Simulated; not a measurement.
## Ga_B in GaBO3 (R-3c): charge-transition levels and formation energies

Charge states of Ga_B in GaBO3 (R-3c), set against the band edges. Model: a cell of 80 host atoms with 1 B taken out and 1 Ga put in.

Method: place-levels on PBEsol runs: charge-transition levels and formation energies with image-charge correction and potential alignment at the atomic sites.

## 1. Set-up

The cell holds 80 atoms: 17 Ga, 15 B and 48 O. Cell: a = 10.832 Å, b = 10.832 Å, c = 10.832 Å, α = 50.1°, β = 50.1°, γ = 50.1°. It derives from GaBO3 (space group R-3c). Nearest the centre at fractional (0.625, 0.625, 0.125): Ga63 at 0.00 Å, O46 at 1.38 Å, O25 at 1.38 Å, O77 at 1.38 Å, O70 at 2.86 Å, O68 at 2.86 Å, O69 at 2.86 Å, O49 at 2.86 Å.

Known beforehand: the electronic dielectric constant, (3.90, 3.90, 3.48), and the static one, (10.39, 10.39, 11.08), from a response run on this crystal (DFPT, PBEsol) at that run's own cell.

The cell's shortest repeat is 9.2 Å.

## 2. Charge states

Levels follow from differences of total energies between charge states, each relaxed by itself.

Random displacements of about 0.05 Å break the site symmetry at the start, so that the relaxation can reach a distorted minimum if there is one. Forces are taken at one point at (¼, ¼, ¼). The cell holds 1 electron more than the neutral one, with a uniform background that keeps it neutral on the whole. The electron count is odd, so at least one spin is unpaired; this run locks the moment at 1 μB.

The sampling was tested on the host first: at the k-points planned (1x1x1 shifted 0.25 0.25 0.25) its energy lies 0.011 eV an atom from the dense-mesh value, under the bound of 0.02 eV set for this test; that bounds the host's error, not the defect's.

One state's input; the others differ in charge, spin, start and seed, and in occupations where the table says so.

qm1_M1.relax/input.yaml reads:

```yaml
crystal:
  lattice:
    - [4.58490462, 2.64709591, 9.44984534]
    - [-4.58490462, 2.64709591, 9.44984534]
    - [0.0, -5.29419183, 9.44984534]
  atoms:
    - { symbol: Ga, position: [0.25, 0.25, 0.25] }
    - { symbol: Ga, position: [0.0, 0.0, 0.0] }
[... 18 atom lines left out ...]
    - { symbol: Ga, position: [0.25, 0.75, 0.25] }
    - { symbol: Ga, position: [0.0, 0.5, 0.0] }
[... 2 atom lines left out ...]
    - { symbol: O, position: [0.47446154, 0.77553846, 0.125] }
[... 1 atom line left out ...]
    - { symbol: O, position: [0.27553846, 0.625, 0.47446154] }
    - { symbol: O, position: [0.375, 0.52553846, 0.22446154] }
[... 12 atom lines left out ...]
    - { symbol: Ga, position: [0.75, 0.25, 0.25] }
    - { symbol: Ga, position: [0.5, 0.0, 0.0] }
[... 2 atom lines left out ...]
    - { symbol: O, position: [0.97446154, 0.27553846, 0.125] }
    - { symbol: O, position: [0.625, 0.47446154, 0.27553846] }
[... 2 atom lines left out ...]
    - { symbol: O, position: [0.72446154, 0.375, 0.02553846] }
[... 11 atom lines left out ...]
    - { symbol: Ga, position: [0.75, 0.75, 0.25] }
[... 1 atom line left out ...]
    - { symbol: Ga, position: [0.625, 0.625, 0.125] }
[... 4 atom lines left out ...]
    - { symbol: O, position: [0.875, 0.52553846, 0.22446154] }
    - { symbol: O, position: [0.72446154, 0.875, 0.02553846] }
    - { symbol: O, position: [0.52553846, 0.72446154, 0.375] }
    - { symbol: Ga, position: [0.75, 0.75, 0.75] }
    - { symbol: Ga, position: [0.5, 0.5, 0.5] }
[... 3 atom lines left out ...]
    - { symbol: O, position: [0.625, 0.97446154, 0.77553846] }
    - { symbol: O, position: [0.77553846, 0.625, 0.97446154] }
[... 2 atom lines left out ...]
    - { symbol: O, position: [0.52553846, 0.72446154, 0.875] }
  host:
    repeats: [2, 2, 2]
    atoms:
      - { symbol: Ga, position: [0.5, 0.5, 0.5] }
      - { symbol: Ga, position: [0.0, 0.0, 0.0] }
      # ... 8 more atoms of the perfect host
total_charge: -1
basis:
  ecutwfc: 420
  xc_grid: 2
hamiltonian:
  xc: pbesol
kpoints:
  mp_grid: { grid: [1, 1, 1], shift: [0.25, 0.25, 0.25] }
magnetization:
  spin_polarized: true
  initial_magnetization: 1
  spin_locking: { lock_magnetization: hard }
scf:
  occupations: { method: fixed }
  max_iter: 100
output:
  forces: true
  charged_corrections:
    epsilon: [3.9, 3.9, 3.48]
    static_epsilon: [10.39, 10.39, 11.08]
    defect_position: [0.625, 0.625, 0.125]
relax:
  f_tol: 0.02
  max_steps: 80
  random_displacement: { amplitude: 0.05, seed: 7138 }
checkpoint:
  write: "../qm1_M1.relax.run"
  compress: false
  write_wavefunctions: true
  write_every: 100000
```

Run with:

```sh
$ dft run input.yaml --threads 4 --pin off --max-ram 7536MiB --backend cpu --events-out ev --progress --plain --runs-dir out
```

The relaxed structure is kept and the sampling changed to a 2×2×2 shifted mesh.

The run of this state that the levels use, under PBEsol:

qm1_M1.point/input.yaml reads:

```yaml
crystal:
  checkpoint: "../qm1_M1.relax.run"
  host: checkpoint
total_charge: -1
basis:
  ecutwfc: 420
  xc_grid: 2
hamiltonian:
  xc: pbesol
kpoints:
  mp_grid: { grid: [2, 2, 2], shift: [0.5, 0.5, 0.5] }
magnetization:
  spin_polarized: true
  initial_magnetization: 1
  spin_locking: { lock_magnetization: hard }
scf:
  occupations: { method: fermi_dirac, width: 0.01 }
  max_iter: 100
output:
  forces: true
  eigenvalues: true
  charged_corrections:
    epsilon: [3.9, 3.9, 3.48]
    static_epsilon: [10.39, 10.39, 11.08]
    defect_position: [0.625, 0.625, 0.125]
  eigenstates: { localisation: true }
  populations: true
  efg: {}
  band_densities: [{ bands: [v1, v1] }, { bands: [c1, c1] }]
  write_density: true
  write_potential: true
  volumetric_format: npy
  elf: true
checkpoint:
  read: "../qm1_M1.relax.run"
  write: "../qm1_M1.point.run"
  compress: false
  write_wavefunctions: false
  write_every: 100000
```

Relaxations under PBEsol at one point at (¼, ¼, ¼); times on 4 threads of Arm Neoverse V2, shared host:

| charge | moment (μB) | occupations | outcome | steps | largest displacement against the far atoms (Å) | time |
| --- | --- | --- | --- | --- | --- | --- |
| −1 | 1 | fixed | converged | 8 | 0.72 | 2.9 min |
| 0 | 0 | fixed | converged | 8 | 0.73 | 84 s |
| +1 | 1 | fixed | converged | 10 | 0.79 | 7.1 min |

Single points under PBEsol at a 2×2×2 shifted mesh; times on 4 threads of Arm Neoverse V2, shared host:

| charge | moment (μB) | occupations | outcome | time |
| --- | --- | --- | --- | --- |
| −1 | 1 | fermi-dirac | converged | 92 s |
| 0 | 0 | fermi-dirac | converged | 73 s |
| +1 | 1 | fermi-dirac | converged | 4.2 min |

Distances (Å) from Ga63 to the nearest atoms after relaxation with PBEsol:

| charge | moment (μB) | 1. | 2. | 3. | 4. | 5. | 6. |
| --- | --- | --- | --- | --- | --- | --- | --- |
| −1 | 1 | O 1.81 | O 1.81 | O 1.81 | O 2.19 | O 2.19 | O 2.19 |
| 0 | 0 | O 1.80 | O 1.80 | O 1.80 | O 2.19 | O 2.19 | O 2.19 |
| +1 | 1 | O 1.82 | O 1.82 | O 1.83 | O 2.12 | O 2.13 | O 2.14 |

## 3. Placing the levels, PBEsol

A charged cell interacts with its images and the background, and its potential has another zero than the host's. place-levels removes the first by a point-charge model, screened by the static dielectric constant since the ions have relaxed around the charge, and the second by comparing potentials at atoms far from the defect.

The host is a run of the defect-free crystal in the same cutoffs, grids and k-points, so that basis and sampling errors cancel in part in the differences. Its band edges come from a run of the primitive cell that searches the zone for them. Chemical potentials are energies per atom of B (alpha-rhombohedral (B12)) and Ga (alpha-Ga (Cmce)), run with the same functional and cutoff.

levels.point.yaml reads:

```yaml
host:
  run: host.point.run
  levels_from: { run: edges.point.run }
states: [qm1_M1.point.run, q0.point.run, qp1_M1.point.run]
geometry_from:
  qm1_M1.point.run: qm1_M1.relax.run
  q0.point.run: q0.relax.run
  qp1_M1.point.run: qp1_M1.relax.run
  host.point.run: host.relax.run
chemical_potentials:
  B:
    energy: -152.668189
    dataset: "<sha256 of the dataset>"
  Ga:
    energy: -3743.200989
    dataset: "<sha256 of the dataset>"
epsilon: [3.9, 3.9, 3.48]
static_epsilon: [10.39, 10.39, 11.08]
vertical:
  - { from: qm1_M1.point.run, to: qm1_M1.point_neutral.run }
  - { from: qp1_M1.point.run, to: qp1_M1.point_neutral.run }
```

Run with:

```sh
$ dft place-levels levels.point.yaml -- --threads 4 --pin off --max-ram 7536MiB
```

Numbers of over 12 decimals in the logs are rounded to 6 here.

The program printed:

```text
[... repeated set-up lines and file paths are left out, and long positions are rounded to six places ...]
(+1/0) 0.069 eV above the valence edge, 4.096 eV under the conduction edge
(0/-1) 4.166 eV above the valence edge (+4.962 eV without the band-filling correction), 0.000 eV under the conduction edge
formation energy of charge +1: +3.045 eV with the Fermi level at the valence edge
formation energy of charge 0: +3.115 eV with the Fermi level at the valence edge
formation energy of charge -1: +7.281 eV with the Fermi level at the valence edge
vertical -1 to 0: no energy, since no alignment is typed
  the change from vertical[0].from (qm1_M1.point.run) to vertical[0].to (qm1_M1.point_neutral.run): by its potential at epsilon [3.9, 3.9, 3.48] it stands at 0.509 0.510 0.009, with an rms radius of about 4.6 Å (2.7 2.7 2.7 Å across the planes of the cell's [...]
vertical +1 to 0: no energy, since no alignment is typed
  the change from vertical[1].from (qp1_M1.point.run) to vertical[1].to (qp1_M1.point_neutral.run): by its potential at epsilon [3.9, 3.9, 3.48] it stands at 0.579 0.580 0.101, with an rms radius of about 3.4 Å (1.9 2.0 1.9 Å across the planes of the cell's [...]
  edges by pbesol of host.levels_from (edges.point.run), its mesh sampled to repeats of 32.09 Å (the valence edge +0.043 eV and the conduction edge -0.057 eV from those of the host's own run), gap 4.166 eV; the host is sampled to repeats of 18.34 Å
  the defect's cells are sampled to repeats of 18.34 Å, like sampling
  charge +1: -92902.6461 eV with its correction of +0.322 eV, at epsilon [10.39, 10.39, 11.08], aligned at sites: +0.1013 eV, mean over 35 atomic sites at or beyond 4.58 Å from the defect at [0.6250, 0.6250, 0.1250], with +0.000000 for the charge's moments [...]
  states[2] (qp1_M1.point.run): levels filled in part (TS 0.007 eV): its energy is of no whole electron's
  charge 0: +0.000 eV for its dipole among its images, +0.082 omitted
  charge -1: -92882.3937 eV with its correction of -0.024 eV, at epsilon [10.39, 10.39, 11.08], aligned at sites: +0.2441 eV, mean over 35 atomic sites at or beyond 4.58 Å from the defect at [0.6250, 0.6250, 0.1250], with +0.000000 for the charge's moments [...]
  states[0] (qm1_M1.point.run): levels filled in part (TS 0.005 eV): its energy is of no whole electron's
  of states[2] (qp1_M1.point.run): it parts from the run at its places by a charge that spreads by about 2 Å along one vector (1.3 Å or more is wide), by its potential at epsilon [3.9, 3.9, 3.48], taken for that of held ions (one typed too small widens it), [...]
  of states[1] (q0.point.run): its alignment with the host at atomic sites is doubtful: the mean over the far sites moves by +0.0940 eV from their farther parts to their nearer, more than 0.05 eV. [...]
  of states[0] (qm1_M1.point.run): it parts from the run at its places by a charge that spreads by about 2.7 Å along one vector (1.3 Å or more is wide), by its potential at epsilon [3.9, 3.9, 3.48], taken for that of held ions (one typed too small widens it), [...]
  vertical[0].from (qm1_M1.point.run): levels filled in part (TS 0.005 eV): its energy is of no whole electron's
  of vertical[0].from (qm1_M1.point.run): its displacements don't fall off away from the defect: farther atoms stand 0.017 Å off the host's places. [...]
  of vertical[0].to (qm1_M1.point_neutral.run): its displacements don't fall off away from the defect: farther atoms stand 0.017 Å off the host's places. [...]
  vertical[1].from (qp1_M1.point.run): levels filled in part (TS 0.007 eV): its energy is of no whole electron's
  of vertical[1].from (qp1_M1.point.run): its displacements don't fall off away from the defect: farther atoms stand 0.016 Å off the host's places. [...]
  of vertical[1].to (qp1_M1.point_neutral.run): its displacements don't fall off away from the defect: farther atoms stand 0.016 Å off the host's places. [...]
```

Run time: 0.35 s. Hardware: 4 threads of Arm Neoverse V2, shared host.

Under PBEsol the gap is 4.17 eV, (+1/0) 0.07, (0/−1) 4.17 (with band filling) eV.

Levels between the charges placed, in eV above the valence top:

|  | gap (eV) | (+1/0) | (0/−1) |
| --- | --- | --- | --- |
| PBEsol | 4.17 | 0.07 | 4.17 |

Corrections by state:

| charge | moment (μB) | image terms and alignment (eV) | band filling (eV) | ε used | over the lowest of its charge, as the program ranks them, band filling apart (eV) |
| --- | --- | --- | --- | --- | --- |
| +1 | 1.0 | 0.322 | - | principal values (10.39, 10.39, 11.08) | 0.000 |
| 0 | 0.0 | 0.000 | - | - | 0.000 |
| −1 | 1.0 | -0.024 | -0.797 | principal values (10.39, 10.39, 11.08) | 0.000 |

The charged structures listed were also run neutral, and place-levels reads from each pair, by the potential or the spins, how wide the charge is by which they differ; that can be the carrier of either run.

| charge | rms radius (Å) | spread where it is widest against the cell (Å) | wide from (Å) | reading |
| --- | --- | --- | --- | --- |
| +1 | 3.4 | 2.02 | 1.32 | wide |
| −1 | 4.6 | 2.67 | 1.32 | wide |

The neutral runs of these pairs need not share the spin of the lowest neutral state, and very wide values only mean spread over the cell.

From the program's caveats on the states, each cut to its opening words:

- charge +1 (1 μB): it parts from the run at its places by a charge that spreads by about 2 Å along one vector (1.3 Å or more is wide), by its potential at epsilon [3.9, 3.9, [...]
- charge +1 (1 μB): the far atoms show a dipole or second moment of the defect's charge, for which the correction takes or leaves out 0.071 eV: further moments aren't read, and [...]
- charge +1 (1 μB): its displacements don't fall off away from the defect: farther atoms stand 0.016 Å off the host's places
- charge 0: its alignment with the host at atomic sites is doubtful: the mean over the far sites moves by +0.0940 eV from their farther parts to their nearer, more than [...]
- charge 0: the far atoms show a dipole or second moment of the defect's charge, for which the correction takes or leaves out 0.082 eV: further moments aren't read, and [...]
- charge 0: its displacements don't fall off away from the defect: farther atoms stand 0.024 Å off the host's places
- charge −1 (1 μB): it parts from the run at its places by a charge that spreads by about 2.7 Å along one vector (1.3 Å or more is wide), by its potential at epsilon [3.9, 3.9, [...]
- charge −1 (1 μB): a band-filling correction moves a carrier to the host's band edge, which changes its energy by -0.797 eV
- charge −1 (1 μB): the far atoms show a dipole or second moment of the defect's charge, for which the correction takes or leaves out 0.062 eV: further moments aren't read, and [...]
- charge −1 (1 μB): its displacements don't fall off away from the defect: farther atoms stand 0.017 Å off the host's places
- charge −1 (1 μB): its moments are held at its close (magnetization.spin_locking), by a field of 0.440 eV a Bohr magneton, and its energy and levels are of the state that this [...]

Formation energies (eV), elemental references (Δμ(B) = 0.00 eV, Δμ(Ga) = 0.00 eV):

| charge | Fermi level at the valence top | at the conduction bottom |
| --- | --- | --- |
| +1 | 3.05 | 7.21 |
| 0 | 3.11 | 3.11 |
| −1 | 7.28 | 3.11 |

## 4. The same at the relaxations' own k-points

The relaxations' own energies give the levels at their sampling, for comparison.

levels.relax_mesh.yaml reads:

```yaml
host:
  run: host.relax.run
  levels_from: { run: edges.relax.run }
states: [qm1_M1.relax.run, q0.relax.run, qp1_M1.relax.run]
chemical_potentials:
  B:
    energy: -152.668189
    dataset: "<sha256 of the dataset>"
  Ga:
    energy: -3743.200989
    dataset: "<sha256 of the dataset>"
```

Run with:

```sh
$ dft place-levels levels.relax_mesh.yaml -- --threads 4 --pin off --max-ram 7536MiB
```

The program printed:

```text
(+1/0) 0.098 eV above the valence edge, 4.068 eV under the conduction edge
[...]
formation energy of charge +1: +2.970 eV with the Fermi level at the valence edge
formation energy of charge 0: +3.068 eV with the Fermi level at the valence edge
formation energy of charge -1: +7.249 eV with the Fermi level at the valence edge
  edges by pbesol of host.levels_from (edges.relax.run), its mesh sampled to repeats of 32.09 Å (the valence edge +0.028 eV and the conduction edge -0.061 eV from those of the host's own run), gap 4.166 eV; the host is sampled to repeats of 9.17 Å
[... the lines on each state left out ...]
```

Wall time 0.13 s (4 threads).

Levels between neighbouring charges, in eV above the valence top:

|  | gap (eV) | (+1/0) | (0/−1) |
| --- | --- | --- | --- |
| one point at (¼, ¼, ¼) | 4.17 | 0.10 | 4.18 |
| a 2×2×2 shifted mesh | 4.17 | 0.07 | 4.17 |

Going from one point at (¼, ¼, ¼) to a 2×2×2 shifted mesh moves the levels that carry no band-filling term by up to 0.03 eV and formation energies against the elements by up to 0.08 eV; band-filling terms, which differ between samplings, are in these energies.

## 5. place-levels, LDA

LDA on the same structure is run to see how far the result rests on the functional, though not on the errors that semilocal functionals share; the sampling changes too, to one point at (¼, ¼, ¼), so differences hold both changes.

qm1_M1.lda/input.yaml, as its differences from qm1_M1.point/input.yaml of step 2:

```diff
@@ -8,5 +8,5 @@
 hamiltonian:
-  xc: pbesol
+  xc: lda
 kpoints:
-  mp_grid: { grid: [2, 2, 2], shift: [0.5, 0.5, 0.5] }
+  mp_grid: { grid: [1, 1, 1], shift: [0.25, 0.25, 0.25] }
 magnetization:
@@ -34,4 +34,3 @@
 checkpoint:
-  read: "../qm1_M1.relax.run"
-  write: "../qm1_M1.point.run"
+  write: "../qm1_M1.lda.run"
   compress: false
```

Run time: 53 s. Hardware: 4 threads; peak memory 2.7 GiB; 3.5 min of CPU time.

levels.lda.yaml reads:

```yaml
host:
  run: host.lda.run
  levels_from: { run: edges.lda.run }
states: [qm1_M1.lda.run, q0.lda.run, qp1_M1.lda.run]
geometry_from:
  qm1_M1.lda.run: qm1_M1.relax.run
  q0.lda.run: q0.relax.run
  qp1_M1.lda.run: qp1_M1.relax.run
  host.lda.run: host.relax.run
chemical_potentials:
  B:
    energy: -149.773834
    dataset: "<sha256 of the dataset>"
  Ga:
    energy: -3706.979662
    dataset: "<sha256 of the dataset>"
```

Run with:

```sh
$ dft place-levels levels.lda.yaml -- --threads 4 --pin off --max-ram 7536MiB
```

The program printed:

```text
(+1/0) 0.072 eV above the valence edge, 4.087 eV under the conduction edge
[...]
formation energy of charge +1: +2.739 eV with the Fermi level at the valence edge
formation energy of charge 0: +2.811 eV with the Fermi level at the valence edge
formation energy of charge -1: +6.973 eV with the Fermi level at the valence edge
  edges by lda of host.levels_from (edges.lda.run), its mesh sampled to repeats of 32.09 Å (the valence edge +0.029 eV and the conduction edge -0.043 eV from those of the host's own run), gap 4.160 eV; the host is sampled to repeats of 9.17 Å
[... the lines on each state left out ...]
```

Run time: 0.22 s. Hardware: 4 threads.

Under LDA the gap is 4.16 eV, (+1/0) 0.07, (0/−1) 4.16 (with band filling) eV.

## 6. The ladder

Levels between neighbouring charges, in eV above each run's own valence top:

|  | gap (eV) | (+1/0) | (0/−1) | CPU time a state at this stage (restarts are quicker than cold starts) |
| --- | --- | --- | --- | --- |
| PBEsol, 2×2×2 shifted mesh | 4.17 | 0.07 | 4.17 | 8.9 min |
| LDA on PBEsol structures, (¼, ¼, ¼) | 4.16 | 0.07 | 4.16 | 3.1 min |

## 7. Results

```yaml
gap_of_the_host: 4.17 eV (PBEsol)
level_plus_1_over_0: 0.07 eV above the valence top
level_0_minus_1: 4.17 eV above the valence top, at the conduction bottom (4.96 eV above the valence top without the band-filling term)
lowest_of_the_charges_placed_just_above_the_valence_top_0p02_ev: +1
lowest_of_the_charges_placed_just_below_the_conduction_bottom_0p02_ev: 0
lowest_formation_energy_at_mid_gap_of_the_charges_run_elemental_references: 3.11 eV
```

**Reading.** Of the charges placed (−1, 0 and +1), the lowest changes at 0.07 eV (+1/0) above the valence top, in a gap of 4.17 eV. (+1/0) lies nearer to a band edge than the share of the finite-size correction in it (0.32 eV), and that correction holds for a localised charge alone. (+1/0) lies 0.07 eV from a band edge, less than the doubt on such levels. Charges above +1 were not placed, so these runs say nothing of levels that involve them. States placed: +1 at 1 μB; 0 at 0 μB; −1 at 1 μB. Other spin states or structures, where not listed, weren't placed. The program finds carriers beyond a band edge of the host and adds a band-filling term at charge −1 (-0.80 eV); steps to such a charge show no bound level, and a defect level inside a band would be read the same way. Going from one point at (¼, ¼, ¼) to a 2×2×2 shifted mesh moves the levels that carry no band-filling term by up to 0.03 eV and formation energies against the elements by up to 0.08 eV; band-filling terms, which differ between samplings, are in these energies. The program doubts the alignment of potentials for at least one state, a sign that the cell is small. Keep in mind: PBEsol makes the gap too small and tends to spread out bound carriers; where a gas molecule sets a chemical potential or the host's formation energy, its binding is uncorrected; force components of up to 0.32 eV/Å remain in a run at the final settings.

[Logs are printed without paths, hosts, clocks, repeated set-up lines and the standing remarks that a program may print on its own settings, such as how far it seeks lower states.]

[Hosts, paths, dates, database ids (printed as entryN), source tags and the programs' standing remarks are cut or masked in the printed files.]

[Where a table of states has a column of steps, it counts the stored structures, which are thinned; the runs took as many ionic steps or more.]

[A defect's name tells the site on which it was built; relaxed atoms can leave that site.]

[For some hosts the program warned that the k-mesh of the response run may be too coarse for force constants and the static dielectric constant; such warnings are not shown here.]
